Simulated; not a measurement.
# S_H (−1) in a 64-atom cell of AlH3 (R-3c), part 2 of 2

Aim: the structure, spin and electronic states of S_H in AlH3 (R-3c) with charge −1. The model is a cell of 64 host atoms with 1 H taken out and 1 S put in.

Plane-wave PAW DFT, LDA; relaxation and single points of a defect supercell at fixed charge in a uniform background.

So far: Set-up; Relaxation, LDA.

## (3) Levels and charges at this geometry

Level of this step: plane-wave PAW DFT, LDA; single point of a charged defect supercell on the structure relaxed with LDA.

Defect states can disperse in a cell of this size, so the energy is taken again at a 2×2×2 shifted mesh, on the relaxed structure. This run also reports how far each state near the gap is spread.

The sampling is now a 2×2×2 shifted mesh.

The input, qm1.point/input.yaml:

```yaml
crystal:
  checkpoint: "../qm1.relax.run"
  host: checkpoint
total_charge: -1
basis:
  ecutwfc: 420
  xc_grid: 2
hamiltonian:
  xc: lda
kpoints:
  mp_grid: { grid: [2, 2, 2], shift: [0.5, 0.5, 0.5] }
scf:
  occupations: { method: fermi_dirac, width: 0.01 }
  max_iter: 100
output:
  forces: true
  eigenvalues: true
  charged_corrections:
    epsilon: [5.15, 5.15, 5.35]
    static_epsilon: [11.67, 11.67, 14.54]
    defect_position: [0.375, 0.55869, 0.69131]
  eigenstates: { localisation: true }
  populations: true
  band_densities: [{ bands: [v1, v1] }, { bands: [c1, c1] }]
  write_density: true
  write_potential: true
  volumetric_format: npy
checkpoint:
  write: "../qm1.point.run"
  compress: false
  write_wavefunctions: false
  write_every: 100000
```

The run is started by

```
dft run input.yaml --threads 2 --pin off --max-ram 3768MiB --backend cpu --events-out ev --progress --plain --runs-dir out
```

Numbers of over 12 decimals in the logs are rounded to 6 here.

The program printed:

```text
[...]
crystal.checkpoint: the structure is that of <dir>, a `relax` run, at its step 9: its result, under lda at a charge of -1 e; 64 atoms read, 0 with a starting moment; no density is read with it (checkpoint.read); crystal.structure_sha256 for this input is
[...]
Crystal: 64 atoms, lattice volume = 497.759 Å³
Basis set: ecut = 420 eV, 9777 PW (Γ), exchange–correlation on 128×128×128 points (8 copies of the dense FFT grid, shifted against one another)
Bands: 115, of which v1, the nominal top of the filled ones, is band 51 counted from 1 (50 counted from 0)
Symmetry: 1 space group operations
[...]
k-points: 4 of 8 (time reversal used)
[...]
SCF iter   1: F=—  HF=-9806.842461 eV  |F-HF|=—  |Δ(HF+E_count)|=         —  Δρ=1.40e-2  dr2=7.43e-1  ethr=1.77e-3  ⟨swp⟩=6.2  Hψ=2272  notcnv=0  defer=127
[...]
SCF iter   7: F=-9806.560132 eV  HF=-9806.560132 eV  |F-HF|=2.36e-10  |Δ(HF+E_count)|=   4.08e-8  Δρ=1.07e-6  dr2=6.67e-9  ethr=9.80e-11  ⟨swp⟩=19.5  Hψ=4123  notcnv=0
SCF 1 converged in 7 iterations: F = -9806.560132 eV  dr2 = 6.67e-9
[...]
SCF converged after 7 iterations
Free energy (F): -9806.560132 eV
[...]
Internal energy: -9806.560132 eV  (E = F + TS)
E sigma→0 (E₀):  -9806.560132 eV
Fermi energy:    4.104283 eV
[...]
--- Forces (eV/Å), atoms counted from 1 ---
  atom   1  Al    -0.02108781     0.07206131    -0.06008796
  atom   2  Al     0.01486392     0.05198957    -0.01233488
  [... 20 atoms left out ...]
  atom  23  H      0.05683059     0.00789101     0.05106233
  [... 1 atom left out ...]
  atom  25  Al     0.09410429    -0.03401532    -0.13593185
  [... 1 atom left out ...]
  atom  27  H     -0.05293593     0.00034686    -0.00797803
  atom  28  S      0.00116718    -0.01048156    -0.00504653
  atom  29  H     -0.03582292    -0.04402689    -0.05095774
  [... 1 atom left out ...]
  atom  31  H     -0.00869996     0.05456731    -0.04021421
  atom  32  H      0.04984365     0.09222054     0.03526800
  [... 10 atoms left out ...]
  atom  43  H     -0.10248033     0.00496613    -0.03652198
  [... 12 atoms left out ...]
  atom  56  H      0.02667818     0.04606976     0.00777593
  [... 1 atom left out ...]
  atom  58  Al    -0.01790907    -0.09652013     0.13892962
  [... 6 atoms left out ...]
  max |Σ_I F_I| component: 9.86e-7 eV/Å
[...]
F Makov-Payne    = n/a  (the rows are of the electrons' constant alone; dft place-levels tells what screens the charge)
[...]
--- Band table (eV) ---
[...]
[... further k-points left out ...]
--- Löwdin populations: 64 sites ---
  site symbol       q [e]
     0     Al      2.3802
     1     Al      2.4153
  [... 20 atoms left out ...]
    22      H      1.1919
  [... 1 atom left out ...]
    24     Al      2.4087
  [... 1 atom left out ...]
    26      H      1.1932
    27      S      6.4355
    28      H      1.1918
  [... 1 atom left out ...]
    30      H      1.2033
    31      H      1.2007
  [... 10 atoms left out ...]
    42      H      1.2007
  [... 12 atoms left out ...]
    55      H      1.1933
  [... 1 atom left out ...]
    57     Al      2.4086
  [... 6 atoms left out ...]
  spilling = 0.009784 (of n_electrons = 102.000000)
--- Band densities, each state counted as filled ---
  window                                       electrons  max residual (eV)  cut levels
  bands: [v1, v1]                               2.000000             3.1e-9           0
  bands: [c1, c1]                               2.000000             2.2e-4           0
```

It took 25 s on 2 threads of Arm Neoverse V2, shared host; peak memory 0.91 GiB.

Under LDA at a 2×2×2 shifted mesh the largest force component on this structure is 0.16 eV/Å, so it isn't at rest in these settings.

States next to the filling edge at the first k-point, on the run's own zero (eigenstates.tsv). The participation number counts the atoms that a state is spread over, of 64; bands count from 0.

```tsv
spin	band	energy (eV)	occupation	participation	largest share on	share
both	45	1.561	2.00	37.1	H61	0.05
both	46	1.632	2.00	41.2	H36	0.05
both	47	1.750	2.00	42.6	H32	0.05
both	48	2.213	2.00	11.6	S28	0.23
both	49	2.646	2.00	9.1	S28	0.30
both	50	2.990	2.00	5.3	S28	0.42
both	51	5.120	0.00	47.1	Al18	0.04
both	52	5.595	0.00	57.4	H38	0.03
both	53	5.647	0.00	57.2	Al17	0.03
both	54	5.894	0.00	53.0	Al57	0.04
both	55	6.434	0.00	50.8	Al9	0.05
```

Under LDA at the first k-point of a 2×2×2 shifted mesh, the highest filled state is spread over 5 of 64 atoms, and the lowest empty one, 2.13 eV above it, is spread over 47 of 64 atoms.

Valence electrons by atom (Löwdin), nearest atoms first, with the excess over far atoms of the same element, which can also hold differences between inequivalent host sites (the log counts sites from 0):

```tsv
atom	distance from the centre (Å)	electrons	excess
S28	0.48	6.436	-
Al25	1.94	2.409	-0.003
Al58	1.95	2.409	-0.003
H29	2.47	1.192	-0.004
H56	2.47	1.193	-0.002
H27	2.47	1.193	-0.002
H23	2.47	1.192	-0.004
H43	2.71	1.201	0.005
```

Smooth density of the highest filled band in the ac plane at fractional y = 0.546, through the centre, with atoms of Al and H and S within 0.45 Å of it.

Values in Å⁻³, 13 rows by 16 columns, each cell a mean:
```
0.00 0.00 0.00 0.00 0.00 0.00 0.00 0.00 0.00 0.00 0.00 0.00 0.00 0.00 0.00 0.00
0.01 0.00 0.02 0.04 0.02 0.01 0.02 0.00 0.00 0.01 0.00 0.00 0.00 0.00 0.00 0.01
0.02 0.01 0.02 0.10 0.18 0.05 0.14 0.06 0.01 0.01 0.01 0.00 0.00 0.00 0.00 0.01
0.01 0.01 0.00 0.05 0.21 0.16 0.15 0.20 0.05 0.00 0.01 0.01 0.00 0.00 0.00 0.00
0.00 0.00 0.00 0.01 0.04 0.08 0.03 0.09 0.06 0.01 0.00 0.00 0.00 0.00 0.00 0.00
0.00 0.00 0.00 0.00 0.00 0.01 0.01 0.01 0.01 0.01 0.00 0.00 0.00 0.00 0.00 0.00
0.00 0.00 0.00 0.00 0.00 0.00 0.00 0.00 0.00 0.00 0.00 0.00 0.00 0.00 0.00 0.00
0.00 0.00 0.00 0.00 0.00 0.00 0.00 0.00 0.00 0.00 0.00 0.00 0.00 0.00 0.00 0.00
0.00 0.00 0.00 0.00 0.00 0.00 0.00 0.00 0.00 0.00 0.00 0.00 0.00 0.00 0.00 0.00
0.00 0.00 0.00 0.00 0.00 0.00 0.00 0.00 0.00 0.00 0.00 0.00 0.00 0.00 0.00 0.00
0.00 0.00 0.00 0.00 0.00 0.00 0.01 0.00 0.00 0.00 0.00 0.00 0.00 0.01 0.01 0.00
0.00 0.00 0.00 0.00 0.00 0.00 0.00 0.00 0.00 0.00 0.00 0.00 0.00 0.00 0.00 0.00
0.00 0.00 0.00 0.00 0.00 0.00 0.00 0.00 0.00 0.00 0.00 0.00 0.00 0.01 0.00 0.00
```
Columns run along a (9.2 Å), rows up along c (9.2 Å). Atoms in or near the plane, at fractional coordinates: Al at (0.00, 0.99), H at (0.38, 0.21), Al at (0.00, 0.50), S at (0.37, 0.76), Al at (0.49, 0.00), H at (0.88, 0.20), Al at (0.52, 0.48), H at (0.87, 0.70).

Smooth density of the lowest empty band in the ac plane at fractional y = 0.546, through the centre, with atoms of Al and H and S within 0.45 Å of it.

Ten steps, logarithmic in the rise over the least value, from '0' (0.03 × 1e-2 Å⁻³) to '9' (1.89 × 1e-2 Å⁻³), each cell a mean:
```
88863122246777886335536898
99985222346888897535543689
99986324556789998634554479
99986334677778888633565447
78875345688766777532466545
46653257768875455431356654
33320257867875213333357654
23321246776775201334456753
11233334554565202334577764
41123333333455312334678886
64113333455555521344579987
76412333566666652244468987
77642233467777774234446887
88763233246777786435543688
88874234313678887534664257
78875224431367888644666535
46765213443025777643567653
44554212454212566654467765
44443212455312345554467765
44433212456411234445567764
22343212456642123334678875
52134322467775312334679987
76313332356777631344579998
88631332256677863244468998
```
Columns run along a (9.2 Å), rows up along c (9.2 Å). Atoms in or near the plane, at fractional coordinates: Al at (0.00, 0.99), H at (0.38, 0.21), Al at (0.00, 0.50), S at (0.37, 0.76), Al at (0.49, 0.00), H at (0.88, 0.20), Al at (0.52, 0.48), H at (0.87, 0.70).

Valence density in the ac plane at fractional y = 0.546, through the centre, with atoms of Al and H and S within 0.45 Å of it. It is the smooth field of the valence electrons, not physical close to the nuclei.

Ten steps, logarithmic in the rise over the least value, from '0' (0.0 e/Å³) to '9' (1.3 e/Å³), each cell a mean:
```
24543234566433454334577653
34554444455543455433456664
55555566655445555433345555
65545678886544565433444445
56544689998644566534565444
55544579999864455544578754
34543468999975334443589974
32332246899986322333469986
42111124689886410122357886
53100123567776420023445666
54321235556666531124566555
45432246666555543224677643
35553346777544554334577753
45554334677643455433466665
55554333456555555443345555
56554334444455555443444444
46654345654345665434565433
35654336787534566433578753
23454335899743456533579974
31233224699863234432369986
42001223568864212222346886
53100134556665311123445676
54310134565555432134555555
45432134665434543234676643
```
Columns run along a (9.2 Å), rows up along c (9.2 Å). Atoms in or near the plane, at fractional coordinates: Al at (0.00, 0.99), H at (0.38, 0.21), Al at (0.00, 0.50), S at (0.37, 0.76), Al at (0.49, 0.00), H at (0.88, 0.20), Al at (0.52, 0.48), H at (0.87, 0.70).

## (4) A twin run

The first relaxation is repeated from another random start, with a change in its input.

The input, qm1.try1/input.yaml:

```yaml
crystal:
  lattice:
    - [4.29437445, 2.47935828, 7.79164247]
    - [-4.29437445, 2.47935828, 7.79164247]
    - [0.0, -4.95871645, 7.7916425]
  atoms:
    - { symbol: Al, position: [0.25, 0.25, 0.25] }
    - { symbol: Al, position: [0.0, 0.0, 0.0] }
[... 10 atom lines left out ...]
    - { symbol: H, position: [0.45360754, 0.29639246, 0.625] }
    - { symbol: H, position: [0.125, 0.45360754, 0.79639246] }
[... 8 atom lines left out ...]
    - { symbol: H, position: [0.29639246, 0.625, 0.45360754] }
[... 1 atom line left out ...]
    - { symbol: Al, position: [0.25, 0.75, 0.75] }
[... 1 atom line left out ...]
    - { symbol: H, position: [0.20360754, 0.875, 0.54639246] }
    - { symbol: S, position: [0.375, 0.54639246, 0.70360754] }
    - { symbol: H, position: [0.45360754, 0.79639246, 0.625] }
[... 1 atom line left out ...]
    - { symbol: H, position: [0.29639246, 0.625, 0.95360754] }
    - { symbol: H, position: [0.04639246, 0.70360754, 0.875] }
[... 13 atom lines left out ...]
    - { symbol: H, position: [0.625, 0.45360754, 0.79639246] }
[... 9 atom lines left out ...]
    - { symbol: H, position: [0.54639246, 0.70360754, 0.375] }
[... 1 atom line left out ...]
    - { symbol: Al, position: [0.5, 0.5, 0.5] }
[... 5 atom lines left out ...]
    - { symbol: H, position: [0.54639246, 0.70360754, 0.875] }
  host:
    repeats: [2, 2, 2]
    atoms:
      - { symbol: Al, position: [0.5, 0.5, 0.5] }
      - { symbol: Al, position: [0.0, 0.0, 0.0] }
      # ... 6 more atoms of the perfect host
total_charge: -1
basis:
  ecutwfc: 420
  xc_grid: 2
hamiltonian:
  xc: lda
kpoints:
  mp_grid: { grid: [1, 1, 1], shift: [0.25, 0.25, 0.25] }
scf:
  occupations: { method: fixed }
  max_iter: 100
output:
  forces: true
  charged_corrections:
    epsilon: [5.15, 5.15, 5.35]
    static_epsilon: [11.67, 11.67, 14.54]
    defect_position: [0.375, 0.55869, 0.69131]
relax:
  f_tol: 0.02
  max_steps: 40
  random_displacement: { amplitude: 0.03, seed: 10089 }
  constraints:
    - { sites: [0, 1, 3, 4, 5, 6, 7, 8, 9, 10, 11, 14, 15, 16, 17, 18, 19, 20, 21, 23, 25, 29, 32, 33, 34, 35, 36, 37, 38, 39, 40, 41, 43, 44, 46, 48, 49, 50, 51, 52, 53, 54, 56, 58, 59, 60, 61, 62, 63], fix: xyz }
```

The program printed:

```text
[...]
Crystal: 64 atoms, lattice volume = 497.759 Å³
Basis set: ecut = 420 eV, 9777 PW (Γ), exchange–correlation on 128×128×128 points (8 copies of the dense FFT grid, shifted against one another)
Bands: 115, of which v1, the nominal top of the filled ones, is band 51 counted from 1 (50 counted from 0)
Symmetry: 1 space group operations
k-points: 1
[...]
SCF iter   1: F=—  HF=-9800.552112 eV  |F-HF|=—  |Δ(HF+E_count)|=         —  Δρ=1.36e-2  dr2=6.23e-1  ethr=1.77e-3  ⟨swp⟩=4.0  Hψ=391  notcnv=0  defer=60
[...]
SCF iter   3: F=—  HF=-9800.304178 eV  |F-HF|=—  |Δ(HF+E_count)|=   4.80e-2  Δρ=4.26e-4  dr2=9.29e-4  ethr=1.28e-4  ⟨swp⟩=3.0  Hψ=108  notcnv=0  defer=7
automatic band count: iteration 3 solves 60 bands in place of 115: the levels show a gap, and the empty bands left out lie too high to hold charge; the band table lists the bands solved (type scf.n_extra_bands for more)
SCF iter   4: F=—  HF=-9800.304363 eV  |F-HF|=—  |Δ(HF+E_count)|=   1.86e-4  Δρ=1.34e-4  dr2=1.25e-4  ethr=9.11e-7  ⟨swp⟩=2.0  Hψ=106  notcnv=0  defer=7
[...]
SCF iter   6: F=-9800.304351 eV  HF=-9800.304351 eV  |F-HF|=4.23e-8  |Δ(HF+E_count)|=   7.14e-8  Δρ=6.17e-6  dr2=1.84e-7  ethr=4.15e-9  ⟨swp⟩=2.0  Hψ=183  notcnv=0
SCF 1 converged in 6 iterations: F = -9800.304351 eV  dr2 = 1.84e-7
[...]
relax step   1: F+E_penalty+E_count = -9800.30435138 eV  Δ(F+E_penalty+E_count) = +0.000e0 eV  max|allowed force component| = 1.167e1 eV/Å  Δτ_max = 0.0000 Å  (6 SCF iters, dr2 threshold 1.00e-5 eV, accepted)
[...]
atom  25  Al    -0.00282363     0.00175877    -0.00037739
  [... 1 atom left out ...]
  atom  27  H     -0.00171452    -0.00226661     0.00017318
  atom  28  S      0.00094283    -0.00401216     0.00065060
  atom  29  H     -0.00177193    -0.00016448     0.00106740
  [... 1 atom left out ...]
  atom  31  H     -0.00206647     0.00197694    -0.00333063
  atom  32  H      0.00005487    -0.00007765    -0.00008959
  [... 23 atoms left out ...]
  atom  56  H      0.00229149     0.00078584    -0.00098293
  [... 1 atom left out ...]
  atom  58  Al     0.00117889     0.00206785    -0.00077374
  [... 6 atoms left out ...]
  max |Σ_I F_I| component: 1.85e-5 eV/Å
[...]
E_corr1          = +0.165537  (monopole, in the medium of both constants, with the held ions' static answer)
[...]
--- Band table (eV) ---
[...]
--- Relaxed structure (6 steps of the walk, 6 accepted, 0 SCFs on fresh bases) ---
  F+E_penalty+E_count = -9805.50324062 eV   max|allowed force component| = 4.177e-3 eV/Å
  atoms:
    - { symbol: Al, position: [0.25, 0.250000, 0.25] }
    - { symbol: Al, position: [0.0, 0.0, 0.0] }
    [... 10 atoms left out ...]
    - { symbol: H, position: [0.462788, 0.278186, 0.598143] }
    [... 9 atoms left out ...]
    - { symbol: H, position: [0.302239, 0.621093, 0.447135] }
    [... 1 atom left out ...]
    - { symbol: Al, position: [0.235655, 0.759522, 0.764378] }
    [... 1 atom left out ...]
    - { symbol: H, position: [0.199232, 0.870264, 0.554848] }
    - { symbol: S, position: [0.375132, 0.477392, 0.772566] }
    - { symbol: H, position: [0.447783, 0.802875, 0.628896] }
    [... 1 atom left out ...]
    - { symbol: H, position: [0.287207, 0.651921, 0.971805] }
    - { symbol: H, position: [0.017836, 0.719004, 0.896350] }
    [... 23 atoms left out ...]
    - { symbol: H, position: [0.550796, 0.695145, 0.379777] }
    [... 1 atom left out ...]
    - { symbol: Al, position: [0.514412, 0.485625, 0.490452] }
    [... 6 atoms left out ...]
[key lines of the parts left out:]
SCF converged after 5 iterations
Free energy (F): -9805.503241 eV
Fermi energy:    2.935206 eV
```

Wall time 16 s (2 threads); peak memory 0.58 GiB.

The run converged with other settings, drawn as a test and not checked for convergence; the results below rest on the first set.

What was changed: neighbours alone relax (within 2.8 A).

Its energy stands 0.344 eV above that of the sound run.

From the caveats of place-levels on the LDA run of this state at a 2×2×2 shifted mesh, each cut to its opening words:

- charge −1: how wide its charge is, is not read beside other atoms or cores, and a band state would take no correction
- charge −1: its alignment with the host at atomic sites is doubtful: the cell is too small to show whether the defect's potential has decayed: take a larger one
- charge −1: its alignment with the host at atomic sites is doubtful: the bonds of the host's hydrogens, which are not read, differ in the charged cell from the host's by [...]
- charge −1: the host's ions (past the first shell or, of a walk that freed a part, those that it held) aren't shown at rest: they stand up to 0.359 Å off their sites, 2.17 [...]
- charge −1: its sublattices stand up to 0.0241 Å off the host's, which by the two runs' forces adds about +0.02 eV to its energy against the host's, and moves the band [...]

## (5) What came out

* charge: −1
* total moment: none, the run has no spin polarisation
* energy gained in the first finished relaxation of this state as set up: 5.48 eV, from the randomly displaced start
* largest displacement from the ideal sites: 0.48 Å
* neighbours of S28: Al 2.16, Al 2.17, H 2.36, H 2.37, H 2.65, H 2.65, H 2.66, H 2.66 Å
* correction by place-levels, image charge and alignment (LDA): -0.21 eV
* move of S28 off its site: 0.48 Å
* highest filled state at the first k-point: spread over 5 of 64 atoms
* lowest empty state at the first k-point: 2.13 eV above it, spread over 47 of 64 atoms

At charge −1 the cell relaxes by 5.48 eV from its start (a figure that depends in part on that start) in its first finished relaxation; after the last one (LDA) atoms stand up to 0.48 Å from the ideal sites; at the first k-point the highest filled state is spread over 5 of 64 atoms and the lowest empty one lies 2.13 eV above it. place-levels (LDA) holds charge −1 at 0 μB, and puts (0/−1) at 1.21 eV (no change of the lowest state) above the valence top, with a gap of 2.32 eV. The energy fell by 5.480 eV from the randomly displaced start; against the sites as typed, S28 ends farthest off, by 0.48 Å, once the mean shift is taken out. What this leaves open: the images are only 8.6 Å apart; LDA makes the gap too small and tends to spread out bound carriers; force components of up to 0.16 eV/Å remain in a run at the final settings.

[Logs are printed without paths, hosts, clocks, repeated set-up lines and the standing remarks that a program may print on its own settings, such as how far it seeks lower states.]

[Hosts, paths, dates, database ids (printed as entryN), source tags and the programs' standing remarks are cut or masked in the printed files.]

[A defect's name tells the site on which it was built; relaxed atoms can leave that site.]

[For some hosts the program warned that the k-mesh of the response run may be too coarse for force constants and the static dielectric constant; such warnings are not shown here.]
